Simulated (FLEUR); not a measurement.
# Collinear magnetic orders of NaFeAs with FLEUR

Does NaFeAs prefer parallel or opposed moments?

Program: FLEUR MaX-R8.1. Level of theory: LDA (VWN); all-electron FLAPW, Dirac cores, scalar-relativistic bands. Results are calculated unless marked as measured.

## Step 1: Starting point

Symmetry: P4/nmm, No. 129, tetragonal system. The conventional cell has a = 3.877 Å, b = 3.877 Å, c = 7.322 Å, α = 90.00°, β = 90.00°, γ = 90.00°. Nearest to Na lie 5 As at 2.94 to 3.14 Å and 4 Fe at 3.26 Å. Fe has 4 As at 2.49 Å and 4 Fe at 2.74 Å and 4 Na at 3.26 Å nearest. Nearest to As lie 4 Fe at 2.49 Å and 5 Na at 2.94 to 3.14 Å. Farther neighbours are not listed.

As a file:

```cif
data_structure
_symmetry_space_group_name_H-M 'P 1'
_symmetry_Int_Tables_number 1
_cell_length_a 3.8768
_cell_length_b 3.8768
_cell_length_c 7.3222
_cell_angle_alpha 90.000
_cell_angle_beta 90.000
_cell_angle_gamma 90.000
_cell_volume 110.05
loop_
_atom_site_label
_atom_site_type_symbol
_atom_site_fract_x
_atom_site_fract_y
_atom_site_fract_z
_atom_site_occupancy
Na1 Na 0.00000 0.50000 0.35718 1
Na2 Na 0.50000 0.00000 0.64282 1
Fe3 Fe 0.00000 0.00000 0.00000 1
Fe4 Fe 0.50000 0.50000 0.00000 1
As5 As 0.50000 0.00000 0.21372 1
As6 As 0.00000 0.50000 0.78628 1
```

The cell comes from a database of computed structures and need not be the stable phase.

## Step 2: Run 1 (ferro ++)

The parallel start is the test of whether parallel moments hold.

inpgen writes inp.xml from crystal.txt; cutoffs, mixing, functional, smearing and local orbitals are then set in the file. The k list default-1 (kpts.xml, not shown) is a Γ-centred 8×8×4 mesh; where the ranks do not divide the number of points, some are split in two of half the weight.

inp.xml

```
<?xml version="1.0" encoding="UTF-8" standalone="no"?>
<fleurInput fleurInputVersion="0.39">
   <comment>
      NaFeAs
   </comment>
   <calculationSetup>
      <cutoffs Kmax="3.6" Gmax="10.8" GmaxXC="10.8" numbands="0"/>
      <scfLoop itmax="90" minDistance="0.00002" maxIterBroyd="15" imix="Anderson" alpha="0.05" precondParam="0.0" spinf="2.0" sdNocoIR="T"/>
      <coreElectrons ctail="T" frcor="F" kcrel="0" coretail_lmax="0"/>
      <xcFunctional name="vwn" relativisticCorrections="F"/>
      <magnetism jspins="2"/>
      <soc l_soc="F" theta="0.0" phi="0.0" spav="F"/>
      <expertModes spex="0" secvar="F"/>
      <geometryOptimization l_f="F" forcealpha="1.0" forcemix="BFGS" epsdisp="0.00001" epsforce="0.00001"/>
      <ldaU l_linMix="F" mixParam="0.05" spinf="1.0"/>
   </calculationSetup>
   <cell>
      <bzIntegration valenceElectrons="80.0" mode="hist" fermiSmearingEnergy="0.00110248">
         <kPointListSelection listName="default-1"/>
         <xi:include xmlns:xi="http://www.w3.org/2001/XInclude" href="kpts.xml"> </xi:include>
      </bzIntegration>
      <xi:include xmlns:xi="http://www.w3.org/2001/XInclude" href="sym.xml"> </xi:include>
      <bulkLattice scale="1.0">
         <bravaisMatrix>
            <row-1>    7.3260292394899773     0.0000000000000000     0.0000000000000000</row-1>
            <row-2>    0.0000000000000000     7.3260292394899773     0.0000000000000000</row-2>
            <row-3>    0.0000000000000000     0.0000000000000000    13.8368888134948911</row-3>
         </bravaisMatrix>
      </bulkLattice>
   </cell>
   <atomSpecies>
      <species name="Sodium (Na)" element="Na" atomicNumber="11">
         <mtSphere radius="2.8" gridPoints="925" logIncrement="0.012"/>
         <atomicCutoffs lmax="10" lnonsphr="8"/>
         <electronConfig flipSpins="F">
            <coreConfig>(1s1/2)</coreConfig>
            <valenceConfig>(2s1/2) (2p1/2) (2p3/2) (3s1/2)</valenceConfig>
            <stateOccupation state="(3s1/2)" spinUp="0.500000" spinDown="0.500000"/>
         </electronConfig>
         <energyParameters s="3" p="3" d="3" f="4"/>
         <lo type="SCLO" l="0" n="2" eDeriv="0"/>
         <lo type="SCLO" l="1" n="2" eDeriv="0"/>
      </species>
      <species name="Iron (Fe) 2.801" element="Fe" atomicNumber="26">
         <mtSphere radius="2.3" gridPoints="761" logIncrement="0.016"/>
         <atomicCutoffs lmax="8" lnonsphr="6"/>
         <electronConfig flipSpins="F">
            <coreConfig>(1s1/2) (2s1/2) (2p1/2) (2p3/2)</coreConfig>
            <valenceConfig>(3s1/2) (3p1/2) (3p3/2) (4s1/2) (3d3/2) (3d5/2)</valenceConfig>
            <stateOccupation state="(3d3/2)" spinUp="1.4005" spinDown="0.9995"/>
            <stateOccupation state="(3d5/2)" spinUp="3.0" spinDown="0.6"/>
         </electronConfig>
         <energyParameters s="4" p="4" d="3" f="4"/>
         <lo type="SCLO" l="0" n="3" eDeriv="0"/>
         <lo type="SCLO" l="1" n="3" eDeriv="0"/>
      </species>
      <species name="Arsenic (As)" element="As" atomicNumber="33">
         <mtSphere radius="2.3" gridPoints="761" logIncrement="0.016"/>
         <atomicCutoffs lmax="8" lnonsphr="6"/>
         <electronConfig flipSpins="F">
            <coreConfig>(1s1/2) (2s1/2) (2p1/2) (2p3/2) (3s1/2) (3p1/2) (3p3/2)</coreConfig>
            <valenceConfig>(4s1/2) (3d3/2) (3d5/2) (4p1/2) (4p3/2)</valenceConfig>
            <stateOccupation state="(4p1/2)" spinUp="0.500000" spinDown="0.500000"/>
            <stateOccupation state="(4p3/2)" spinUp="1.000000" spinDown="1.000000"/>
         </electronConfig>
         <energyParameters s="4" p="4" d="3" f="4"/>
      </species>
   </atomSpecies>
   <atomGroups>
      <atomGroup species="Sodium (Na)">
         <relPos label="                   1">-1.000/4.000 1.000/4.000 .3571843000</relPos>
         <relPos label="                   2">1.000/4.000 -1.000/4.000 -.3571843000</relPos>
         <force calculate="T" relaxXYZ="TTT"/>
      </atomGroup>
      <atomGroup species="Iron (Fe) 2.801">
         <relPos label="                   3">-1.000/4.000 -1.000/4.000 .0000000000</relPos>
         <relPos label="                   4">1.000/4.000 1.000/4.000 .0000000000</relPos>
         <force calculate="T" relaxXYZ="TTT"/>
      </atomGroup>
      <atomGroup species="Arsenic (As)">
         <relPos label="                   5">1.000/4.000 -1.000/4.000 .2137191700</relPos>
         <relPos label="                   6">-1.000/4.000 1.000/4.000 -.2137191700</relPos>
         <force calculate="T" relaxXYZ="TTT"/>
      </atomGroup>
   </atomGroups>
   <output dos="F" band="F" slice="F">
      <bandDOS minEnergy="-.5*Htr" maxEnergy="0.5*Htr" sigma="0.015" storeEVData="T"/>
      <plotting iplot="0" polar="F">
         <plot TwoD="T" vec1="  1.0  0.0  0.0" vec2="  0.0  1.0  0.0" vec3="  0.0  0.0  1.0" zero="  0.0  0.0  0.0" file="plot"/>
      </plotting>
      <moessbauerParams electricFieldGradient="F" isomerShift="F" coreHyperfine="F" valenceHyperfine="F"/>
   </output>
</fleurInput>
```

crystal.txt

```
NaFeAs
&input film=F cartesian=F /
3.87676772000  0.00000000000  0.00000000000
0.00000000000  3.87676772000  0.00000000000
0.00000000000  0.00000000000  7.32216623000
1.8897261246
1.0 1.0 1.0

6
11 0.00000000000  0.50000000000  0.35718430000
11 0.50000000000  0.00000000000  0.64281570000
26 0.00000000000  0.00000000000  0.00000000000 : 2.801
26 0.50000000000  0.50000000000  0.00000000000 : 2.801
33 0.50000000000  0.00000000000  0.21371917000
33 0.00000000000  0.50000000000  0.78628083000

&kpt div1=8 div2=8 div3=4 gamma=T /
```

The run is started by

```
$ OMP_NUM_THREADS=1 inpgen -f crystal.txt > inpgen.log  # inp.xml is then edited as shown
$ OMP_NUM_THREADS=1 mpirun -n 4 fleur_MPI > fleur.log
```

The log of the run:

```text
Welcome to FLEUR        (www.flapw.de)
      MaX-Release 8.1          (www.max-centre.eu)

 ========== k-point set info ==========
 Selected k-point list: default-1
 k-point list type: mesh
 0 x 0 x 0
 Number of k points: 48

 ------------Calculation Setup---------------------------
 Number of MPI-tasks      :            4
 Number of PE/node        :            4
 Number of OMP-threads    :            1
 k-points in parallel     :            4
 pe's per k-point         :            1
 No of k-point loops      :           12
 Eigenvalue solver        :       lapack
 Number of basis functions:          638
 Approximate size of matrices (H+S) per k-point:         0.006 GB
 --------------------------------------------------------
 Iteration:     1   Distance:      20.55231584 me/bohr^3
 Iteration:     2   Distance:       9.32500887 me/bohr^3
 Iteration:     3   Distance:       6.13480307 me/bohr^3
 Iteration:     4   Distance:       5.43743029 me/bohr^3
 Iteration:     5   Distance:       3.16104637 me/bohr^3
 Iteration:     6   Distance:       2.59338271 me/bohr^3
 Iteration:     7   Distance:       2.36630156 me/bohr^3
 Iteration:     8   Distance:       0.81587088 me/bohr^3
 Iteration:     9   Distance:       0.57748089 me/bohr^3
 Iteration:    10   Distance:       0.31149981 me/bohr^3
 Iteration:    11   Distance:       0.39716052 me/bohr^3
 Iteration:    12   Distance:       0.19780938 me/bohr^3
 Iteration:    13   Distance:       0.16205587 me/bohr^3
 Iteration:    14   Distance:       0.08008636 me/bohr^3
 Iteration:    15   Distance:       0.04681283 me/bohr^3
 Iteration:    16   Distance:       0.04193679 me/bohr^3
 Iteration:    17   Distance:       0.03347351 me/bohr^3
 Iteration:    18   Distance:       0.01068335 me/bohr^3
 Iteration:    19   Distance:       0.00518022 me/bohr^3
 Iteration:    20   Distance:       0.01104322 me/bohr^3
 Iteration:    21   Distance:       0.00585042 me/bohr^3
 Iteration:    22   Distance:       0.00158409 me/bohr^3
 Iteration:    23   Distance:       0.00085423 me/bohr^3
 Iteration:    24   Distance:       0.00021303 me/bohr^3
 Iteration:    25   Distance:       0.00006201 me/bohr^3
 Iteration:    26   Distance:       0.00007418 me/bohr^3
 Iteration:    27   Distance:       0.00003359 me/bohr^3
 Iteration:    28   Distance:       0.00000329 me/bohr^3

 ********************************************************************
 Run finished successfully
 Stop message:
   all done
 ********************************************************************

--- out.xml (last complete iteration) ---
<iteration numberForCurrentRun="   28" overallNumber="   28">
         [... left out ...]
         <bandgap value="0.0000000000" units="eV"/>
         <sumValenceSingleParticleEnergies value="-68.9222497858" units="Htr"/>
         <FermiEnergy value="0.1889788965" units="Htr"/>
         <valenceDensity>
            <mtCharges spin="1">
               <mtCharge atomType="1" total="4.2600154" s="1.1029005" p="3.1014170" d="0.0446723" f="0.0087040"/>
               <mtCharge atomType="2" total="8.5822959" s="1.1667286" p="3.1634827" d="4.2420775" f="0.0080629"/>
               <mtCharge atomType="3" total="6.6183720" s="0.6855956" p="0.9197292" d="5.0030866" f="0.0076459"/>
            </mtCharges>
            <mtCharges spin="2">
               <mtCharge atomType="1" total="4.2431749" s="1.0926235" p="3.0968568" d="0.0427692" f="0.0086362"/>
               <mtCharge atomType="2" total="6.2147576" s="1.1495142" p="3.1458252" d="1.9098319" f="0.0078853"/>
               <mtCharge atomType="3" total="6.6668124" s="0.6803697" p="0.9799781" d="4.9998010" f="0.0053557"/>
            </mtCharges>
            <spinDependentCharge spin="1" total="42.3933195" interstitial="3.4719531" mtSpheres="38.9213664"/>
            <spinDependentCharge spin="2" total="37.6066805" interstitial="3.3571907" mtSpheres="34.2494898"/>
            <totalCharge value="80.0000000000"/>
         </valenceDensity>
         [... left out ...]
         <allElectronCharges>
            <spinDependentCharge spin="1" total="72.3933195" interstitial="3.4722129" mtSpheres="68.9211066"/>
            <spinDependentCharge spin="2" total="67.6066805" interstitial="3.3574510" mtSpheres="64.2492295"/>
            <totalCharge value="139.9999999860"/>
         </allElectronCharges>
         <magneticMomentsInMTSpheres units="muBohr">
            <globalMagMoment atomType="1" vec="0.00000   0.00000   0.01684"/>
            <localMagMoment atomType="1" vec="0.00000   0.00000   0.01684"/>
            <globalMagMoment atomType="2" vec="0.00000   0.00000   2.36754"/>
            <localMagMoment atomType="2" vec="0.00000   0.00000   2.36754"/>
            <globalMagMoment atomType="3" vec="0.00000   0.00000  -0.04844"/>
            <localMagMoment atomType="3" vec="0.00000   0.00000  -0.04844"/>
         </magneticMomentsInMTSpheres>
         <moessbauerParams unitsHFF="kG" unitsIS="e/bohr^3" unitsEFG="Htr/bohr^2">
         </moessbauerParams>
         <totalEnergy value="    -7380.7913623336" units="Htr">
            <sumOfEigenvalues value="    -4248.2789891826">
               <coreElectrons value="-4179.3567393968"/>
               <valenceElectrons value="-68.9222497858"/>
            </sumOfEigenvalues>
            <densityCoulombPotentialIntegral value="-11369.6883275727"/>
            <densityEffectivePotentialIntegral value="-11761.8721979204"/>
            <chargeDenXCDenIntegral value="-296.2536334227"/>
            <FockExchangeEnergyValence value="0.0000000000"/>
            <FockExchangeEnergyCore value="0.0000000000"/>
            <atomTypeDependentContributions atomType="1">
               <electronNucleiInteractionDifferentMTs value="388.8234853186"/>
               <MadelungTerm value="-4.6713621552"/>
            </atomTypeDependentContributions>
            <atomTypeDependentContributions atomType="2">
               <electronNucleiInteractionDifferentMTs value="3035.9858697390"/>
               <MadelungTerm value="-17.8268502072"/>
            </atomTypeDependentContributions>
            <atomTypeDependentContributions atomType="3">
               <electronNucleiInteractionDifferentMTs value="5436.9750794643"/>
               <MadelungTerm value="-29.0041269779"/>
            </atomTypeDependentContributions>
            <tkbTimesEntropy value="0.0003451326"/>
            <freeEnergy value="-7380.7917074661"/>
            <extrapolationTo0K value="-7380.7915348998"/>
         </totalEnergy>
         <densityConvergence units="me/bohr^3">
            <chargeDensity spin="1" distance="0.0000020475"/>
            <chargeDensity spin="2" distance="0.0000021609"/>
            <overallChargeDensity distance="0.0000032933"/>
            <spinDensity distance="0.0000026226"/>
         </densityConvergence>
      </iteration>
```

The job ended after 95 s (4 MPI ranks of Intel Xeon Platinum 8375C at 2.90GHz (Ice Lake), shared host; peak memory 0.4 GiB; 6.3 min of CPU time).

Spin moment in the muffin-tin sphere by atom:

| atom | spin moment in the muffin-tin sphere (μB) |
| --- | --- |
| Na1 | 0.02 |
| Na2 | 0.02 |
| Fe3 | 2.37 |
| Fe4 | 2.37 |
| As5 | -0.05 |
| As6 | -0.05 |

Read from the output:

| Item | Value |
| --- | --- |
| free energy | -200841.5740 eV |
| program's band gap on this mesh (in a metal only a level spacing) | 0 eV |
| magnetization | 4.787 μB |
| final state | ferromagnetic |

After 28 cycles the largest moment stands at 2.37 μB.

(Part 1 of 3 ends here.)

[Logs and program files are shortened in this print: banners, set-up blocks, solver, clock and traceback lines can be left out without a mark of their own.]

[Logs are printed without paths, hosts, clocks, repeated set-up lines and the standing remarks that a program may print on its own settings, such as how far it seeks lower states.]

[Hosts, paths, dates, database ids (printed as entryN), source tags and the programs' standing remarks are cut or masked in the printed files.]

[Where a cell is said to come from a database of computed structures, the database is the Materials Project.]
